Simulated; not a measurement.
# Au_Mg (−1) in a 72-atom cell of MgF2 (P4_2/mnm), part 2 of 2

One charge state (−1) of a substitutional impurity in MgF2 (P4_2/mnm), run in a cell of 72 host atoms with 1 Mg taken out and 1 Au put in.

Plane-wave PAW DFT, PBEsol; relaxation and single points of a defect supercell at fixed charge in a uniform background.

So far: Starting point; Relaxing the atoms, PBEsol.

### Step 3. Single point

Level of this step: plane-wave PAW DFT, PBEsol; single point of a charged defect supercell on the structure relaxed with PBEsol; PAW set soft_1.

The relaxed structure is kept and the sampling changed to a 2×2×2 shifted mesh. This run also reports how far each state near the gap is spread.

The sampling is now a 2×2×2 shifted mesh.

qm1.point/input.yaml reads:

```yaml
crystal:
  checkpoint: "../qm1.relax.run"
  host: checkpoint
total_charge: -1
basis:
  ecutwfc: 420
  xc_grid: 2
hamiltonian:
  xc: pbesol
  pseudopotentials: { kind: paw, paw: { folder: soft_1 }, xc_functional: pbe }
kpoints:
  mp_grid: { grid: [2, 2, 2], shift: [0.5, 0.5, 0.5] }
scf:
  occupations: { method: fermi_dirac, width: 0.01 }
  max_iter: 60
output:
  forces: true
  eigenvalues: true
  charged_corrections:
    epsilon: [2.03, 2.03, 2.06]
    static_epsilon: [5.73, 5.73, 4.84]
    defect_position: [0.5, 0.5, 0.666667]
  eigenstates: { localisation: true }
  populations: true
  band_densities: [{ bands: [v1, v1] }, { bands: [c1, c1] }]
  write_density: true
  write_potential: true
  volumetric_format: npy
  elf: true
checkpoint:
  read: "../qm1.relax.run"
  write: "../qm1.point.run"
  compress: false
  write_wavefunctions: false
  write_every: 100000
```

Launch:

```bash
> dft run input.yaml --threads 4 --pin off --max-ram 15073MiB --backend cpu --events-out ev --progress --plain --runs-dir out
```

Numbers of over 12 decimals in the logs are rounded to 6 here.

The program printed:

```text
[...]
crystal.checkpoint: the structure is that of <dir>, a `relax` run, at its step 7: its result, under pbesol at a charge of -1 e; 72 atoms read, 0 with a starting moment; crystal.structure_sha256 for this input is
[...]
Crystal: 72 atoms, lattice volume = 791.292 Å³
Basis set: ecut = 420 eV, 15483 PW (Γ), exchange–correlation on 128×128×128 points (8 copies of the dense FFT grid, shifted against one another)
Bands: 365, of which v1, the nominal top of the filled ones, is band 293 counted from 1 (292 counted from 0)
Symmetry: 1 space group operations
[...]
k-points: 4 of 8 (time reversal used)
[...]
SCF iter   3: F=-95512.123813 eV  HF=-95512.123813 eV  |F-HF|=3.97e-8  |Δ(HF+E_count)|=   3.36e-7  Δρ=4.80e-6  dr2=8.16e-8  ethr=1.71e-11  ⟨swp⟩=12.5  Hψ=10396  notcnv=0
SCF 1 converged in 3 iterations: F = -95512.123813 eV  dr2 = 8.16e-8
[...]
SCF converged after 3 iterations
Free energy (F): -95512.123813 eV
[...]
Internal energy: -95512.123813 eV  (E = F + TS)
E sigma→0 (E₀):  -95512.123813 eV
Fermi energy:    7.706900 eV
[...]
--- Forces (eV/Å), atoms counted from 1 ---
  atom   1  Mg     0.00316248     0.00164036    -0.00027702
  atom   2  Mg    -0.00012793    -0.00049433     0.00241702
  [... 12 atoms left out ...]
  atom  15  F      0.00073391    -0.00005340    -0.00060808
  [... 12 atoms left out ...]
  atom  28  F     -0.00145030     0.00089156    -0.00194134
  [... 5 atoms left out ...]
  atom  34  F     -0.00011074     0.00061640     0.00400933
  [... 13 atoms left out ...]
  atom  48  F     -0.00003349    -0.00068937    -0.00116376
  [... 2 atoms left out ...]
  atom  51  F      0.00275932    -0.00202218    -0.00061975
  [... 2 atoms left out ...]
  atom  54  F      0.00113673    -0.00035986     0.00163488
  [... 1 atom left out ...]
  atom  56  Mg     0.00078589     0.00037015    -0.01496091
  [... 5 atoms left out ...]
  atom  62  Mg     0.00147840    -0.00133755     0.01573515
  [... 5 atoms left out ...]
  atom  68  Au    -0.00213481     0.00175961    -0.00198613
  [... 2 atoms left out ...]
  atom  71  F      0.00003907    -0.00065142    -0.00072859
  [... 1 atom left out ...]
  max |Σ_I F_I| component: 6.83e-6 eV/Å
[...]
F Makov-Payne    = n/a  (the rows are of the electrons' constant alone; dft place-levels tells what screens the charge)
[...]
--- Band table (eV) ---
[...]
[... further k-points left out ...]
--- Löwdin populations: 72 sites ---
  site symbol       q [e]
     0     Mg      8.3465
     1     Mg      8.3460
  [... 12 atoms left out ...]
    14      F      7.7138
  [... 12 atoms left out ...]
    27      F      7.7645
  [... 5 atoms left out ...]
    33      F      7.7645
  [... 13 atoms left out ...]
    47      F      7.7639
  [... 2 atoms left out ...]
    50      F      7.7767
  [... 2 atoms left out ...]
    53      F      7.7639
  [... 1 atom left out ...]
    55     Mg      8.3476
  [... 5 atoms left out ...]
    61     Mg      8.3476
  [... 5 atoms left out ...]
    67     Au     18.3865
  [... 2 atoms left out ...]
    70      F      7.7138
  [... 1 atom left out ...]
  spilling = 0.004272 (of n_electrons = 586.000000)
--- Band densities, each state counted as filled ---
  window                                       electrons  max residual (eV)  cut levels
  bands: [v1, v1]                               2.000000             2.3e-9           0
  bands: [c1, c1]                               2.000000             2.3e-4           0
```

Run time: 85 s. Hardware: 4 threads of Arm Neoverse V1, shared host; peak memory 5 GiB; 5.6 min of CPU time.

In the SCF lines HF is the Harris–Foulkes energy and dr2 the Hartree energy of the density residual, in eV; the loop may stop once dr2 is under the threshold and the program's other checks hold. Hψ counts applications of the Hamiltonian.

Under PBEsol at a 2×2×2 shifted mesh the largest force component on this structure is 0.02 eV/Å.

States next to the filling edge at the first k-point, on the run's own zero (eigenstates.tsv). The participation number counts the atoms that a state is spread over, of 72; bands count from 0.

```
spin  band  energy (eV)  occupation  participation  largest share on  share
both   287        2.588        2.00           12.8               F28   0.14
both   288        5.011        2.00            1.3              Au68   0.89
both   289        5.058        2.00            1.4              Au68   0.84
both   290        5.161        2.00            1.4              Au68   0.84
both   291        6.083        2.00            1.7              Au68   0.76
both   292        6.481        2.00            1.9              Au68   0.71
both   293        8.937        0.00            6.5              Au68   0.35
both   294       10.302        0.00           58.3              Au68   0.06
both   295       11.129        0.00           52.8               F53   0.04
both   296       11.248        0.00           58.4                F3   0.03
both   297       11.694        0.00           45.9               F11   0.05
```

Under PBEsol at the first k-point of a 2×2×2 shifted mesh, the highest filled state is spread over 2 of 72 atoms, and the lowest empty one, 2.46 eV above it, is spread over 7 of 72 atoms.

Löwdin populations of the atoms near the centre, and their excess over far atoms of the same element, which can also hold differences between inequivalent host sites (the log counts sites from 0):

```
atom  distance from the centre (Å)  electrons  excess
Au68                          0.01     18.386       -
 F71                          2.17      7.714  -0.064
 F15                          2.18      7.714  -0.064
 F28                          2.44      7.765  -0.014
 F34                          2.44      7.764  -0.014
 F48                          2.45      7.764  -0.014
 F54                          2.45      7.764  -0.014
Mg62                          3.09      8.348   0.001
```

Smooth density of the highest filled band in the ab plane at fractional z = 0.667, through the centre, with atoms of Mg and F and Au within 0.45 Å of it.

Values in units of 1e-1 Å⁻³, 13 rows by 16 columns, each cell a mean:
```
0.0 0.0 0.0 0.0 0.0 0.0 0.0 0.0 0.0 0.0 0.0 0.0 0.0 0.0 0.0 0.0
0.0 0.0 0.0 0.0 0.0 0.0 0.0 0.0 0.0 0.0 0.0 0.0 0.0 0.0 0.0 0.0
0.0 0.0 0.0 0.0 0.0 0.0 0.0 0.0 0.0 0.0 0.0 0.0 0.0 0.1 0.0 0.0
0.0 0.0 0.0 0.0 0.0 0.0 0.0 0.0 0.0 0.0 0.3 0.6 0.1 0.0 0.0 0.0
0.0 0.0 0.0 0.0 0.0 0.0 0.1 0.1 0.1 0.2 1.9 0.4 0.0 0.0 0.0 0.0
0.0 0.0 0.0 0.0 0.0 0.0 0.5 1.4 7.1 4.2 0.1 0.0 0.0 0.0 0.0 0.0
0.0 0.0 0.0 0.0 0.0 0.0 1.2 8.3 6.1 1.9 0.1 0.0 0.0 0.0 0.0 0.0
0.0 0.0 0.0 0.0 0.0 0.3 1.0 5.3 1.0 0.9 0.1 0.0 0.0 0.0 0.0 0.0
0.0 0.0 0.0 0.0 0.3 1.8 0.6 0.0 0.0 0.1 0.0 0.0 0.0 0.0 0.0 0.0
0.0 0.0 0.0 0.0 0.2 0.3 0.0 0.0 0.0 0.0 0.0 0.0 0.0 0.0 0.0 0.0
0.0 0.0 0.1 0.0 0.0 0.0 0.0 0.0 0.0 0.0 0.0 0.0 0.0 0.0 0.0 0.0
0.0 0.0 0.0 0.0 0.0 0.0 0.0 0.0 0.0 0.0 0.0 0.0 0.0 0.0 0.0 0.0
0.0 0.0 0.0 0.0 0.0 0.0 0.0 0.0 0.0 0.0 0.0 0.0 0.0 0.0 0.0 0.0
```
Columns run along a (9.3 Å), rows up along b (9.3 Å). Atoms in or near the plane, at fractional coordinates: Mg at (0.00, 0.00), F at (0.33, 0.33), F at (0.15, 0.15), Mg at (0.00, 0.50), F at (0.34, 0.85), F at (0.15, 0.65), Mg at (0.50, 0.00), F at (0.85, 0.35), F at (0.65, 0.15), Au at (0.50, 0.50), F at (0.85, 0.85), F at (0.67, 0.67).

Smooth density of the lowest empty band in the ab plane at fractional z = 0.667, through the centre, with atoms of Mg and F and Au within 0.45 Å of it.

Ten steps, logarithmic in the rise over the least value, from '_' (0.00 Å⁻³) to '@' (0.46 Å⁻³), each cell a mean:
```
____________________________________________________
____________________________________________________
__________________________________________......____
________________..--::____________________----______
________________..::..__________........__::::______
________________________......____::--::..__________
__________________....::::::..__..--++--::..________
______..::..____..::::------::::%%%%++--::..________
______..--::__..::----==++++==::%%@@==......________
________..____..::--====++**##++--++::______________
____________..::--==++--++**####++::....____________
____________..::--++**==%%@@******==::....__________
____________....::==**####%%++==++==--....__________
________________..::++####==--====--::..____________
__________..__..**##==++****++====--::..__::::______
________....::::##@@**::======----::..____--::______
________....--==**++==__::----::::....____..________
__________..::----..____........____________________
____________..::::..____....______..________________
______::==..__......____________----________________
______..--..____________________::..________________
____________________________________________________
____________________________________________________
____________________________________________________
```
Columns run along a (9.3 Å), rows up along b (9.3 Å). Atoms in or near the plane, at fractional coordinates: Mg at (0.00, 0.00), F at (0.33, 0.33), F at (0.15, 0.15), Mg at (0.00, 0.50), F at (0.34, 0.85), F at (0.15, 0.65), Mg at (0.50, 0.00), F at (0.85, 0.35), F at (0.65, 0.15), Au at (0.50, 0.50), F at (0.85, 0.85), F at (0.67, 0.67).

Valence density in the ab plane at fractional z = 0.667, through the centre, with atoms of Mg and F and Au within 0.45 Å of it. It is the smooth field of the valence electrons, not physical close to the nuclei.

Values in e/Å³, 13 rows by 16 columns, each cell a mean:
```
 6  0  0  0  0  1  0  4  6  0  0  0  0  1  0  4
 0  0  0  0  1  8  3  0  0  0  0  0  1  7  4  0
 0  0  0  0  1  4  2  0  0  0  0  0  1  4  2  0
 0  1  3  1  0  0  0  0  0  1  4  2  0  0  0  0
 0  2  9  3  0  0  0  0  0  1  7  4  0  0  0  0
 3  0  1  0  0  0  1  3  5  1  1  0  0  0  0  2
14  1  0  0  0  0  1  8 11  3  0  0  0  0  0  8
 1  0  0  0  0  1  1  2  3  1  0  0  0  2  1  1
 0  0  0  0  3  9  3  0  0  0  0  0  1  8  5  0
 0  0  0  0  1  2  1  0  0  0  0  0  0  1  1  0
 0  2  7  2  0  0  0  0  0  1  7  3  0  0  0  0
 0  1  6  2  0  0  0  0  0  1  5  2  0  0  0  0
12  1  0  0  0  0  0  7 11  1  0  0  0  0  0  6
```
Columns run along a (9.3 Å), rows up along b (9.3 Å). Atoms in or near the plane, at fractional coordinates: Mg at (0.00, 0.00), F at (0.33, 0.33), F at (0.15, 0.15), Mg at (0.00, 0.50), F at (0.34, 0.85), F at (0.15, 0.65), Mg at (0.50, 0.00), F at (0.85, 0.35), F at (0.65, 0.15), Au at (0.50, 0.50), F at (0.85, 0.85), F at (0.67, 0.67).

From the caveats of place-levels on the PBEsol run of this state at a 2×2×2 shifted mesh, each cut to its opening words:

- charge −1: its alignment with the host at atomic sites is doubtful: the mean over the far sites moves by +0.1006 eV from their farther parts to their nearer, more than [...]
- charge −1: the far atoms show a dipole or second moment of the defect's charge, for which the correction takes or leaves out 0.059 eV: further moments aren't read, and [...]

### Step 4. Summary of results

```
charge                                                                 : −1
total moment                                                           : none, the run has no spin polarisation
energy gained in the first finished relaxation of this state as set up : 6.50 eV, from the randomly displaced start
largest displacement from the ideal sites                              : 0.45 Å
neighbours of Au68                                                     : F 2.17, F 2.17, F 2.44, F 2.44, F 2.45, F 2.45 Å
correction by place-levels, image charge and alignment (PBEsol)        : 0.13 eV
move of Au68 off its site                                              : 0.01 Å
highest filled state at the first k-point                              : spread over 2 of 72 atoms
lowest empty state at the first k-point                                : 2.46 eV above it, spread over 7 of 72 atoms
```

In words: At charge −1 the cell relaxes by 6.50 eV from its start (a figure that depends in part on that start) in its first finished relaxation; after the last one (PBEsol) atoms stand up to 0.45 Å from the ideal sites; at the first k-point the highest filled state is spread over 2 of 72 atoms and the lowest empty one lies 2.46 eV above it. place-levels (PBEsol) holds charge −1 at 0 μB, and puts (0/−1) at 3.86 eV above the valence top, with a gap of 6.89 eV. The energy fell by 6.496 eV from the randomly displaced start; against the sites as typed, F54 ends farthest off, by 0.45 Å, once the mean shift is taken out. Against a neutral run at the same places, place-levels reads the difference in charge as narrow (1.15 Å where it is widest against the cell, wide from 1.59 Å); the carrier so read can be that of either run. Keep in mind: PBEsol makes the gap too small and tends to spread out bound carriers; spin–orbit coupling, which can matter with heavy atoms, is left out.

[Logs are printed without paths, hosts, clocks, repeated set-up lines and the standing remarks that a program may print on its own settings, such as how far it seeks lower states.]

[Hosts, paths, dates, database ids (printed as entryN), source tags and the programs' standing remarks are cut or masked in the printed files.]

[A defect's name tells the site on which it was built; relaxed atoms can leave that site.]

[For some hosts the program warned that the k-mesh of the response run may be too coarse for force constants and the static dielectric constant; such warnings are not shown here.]
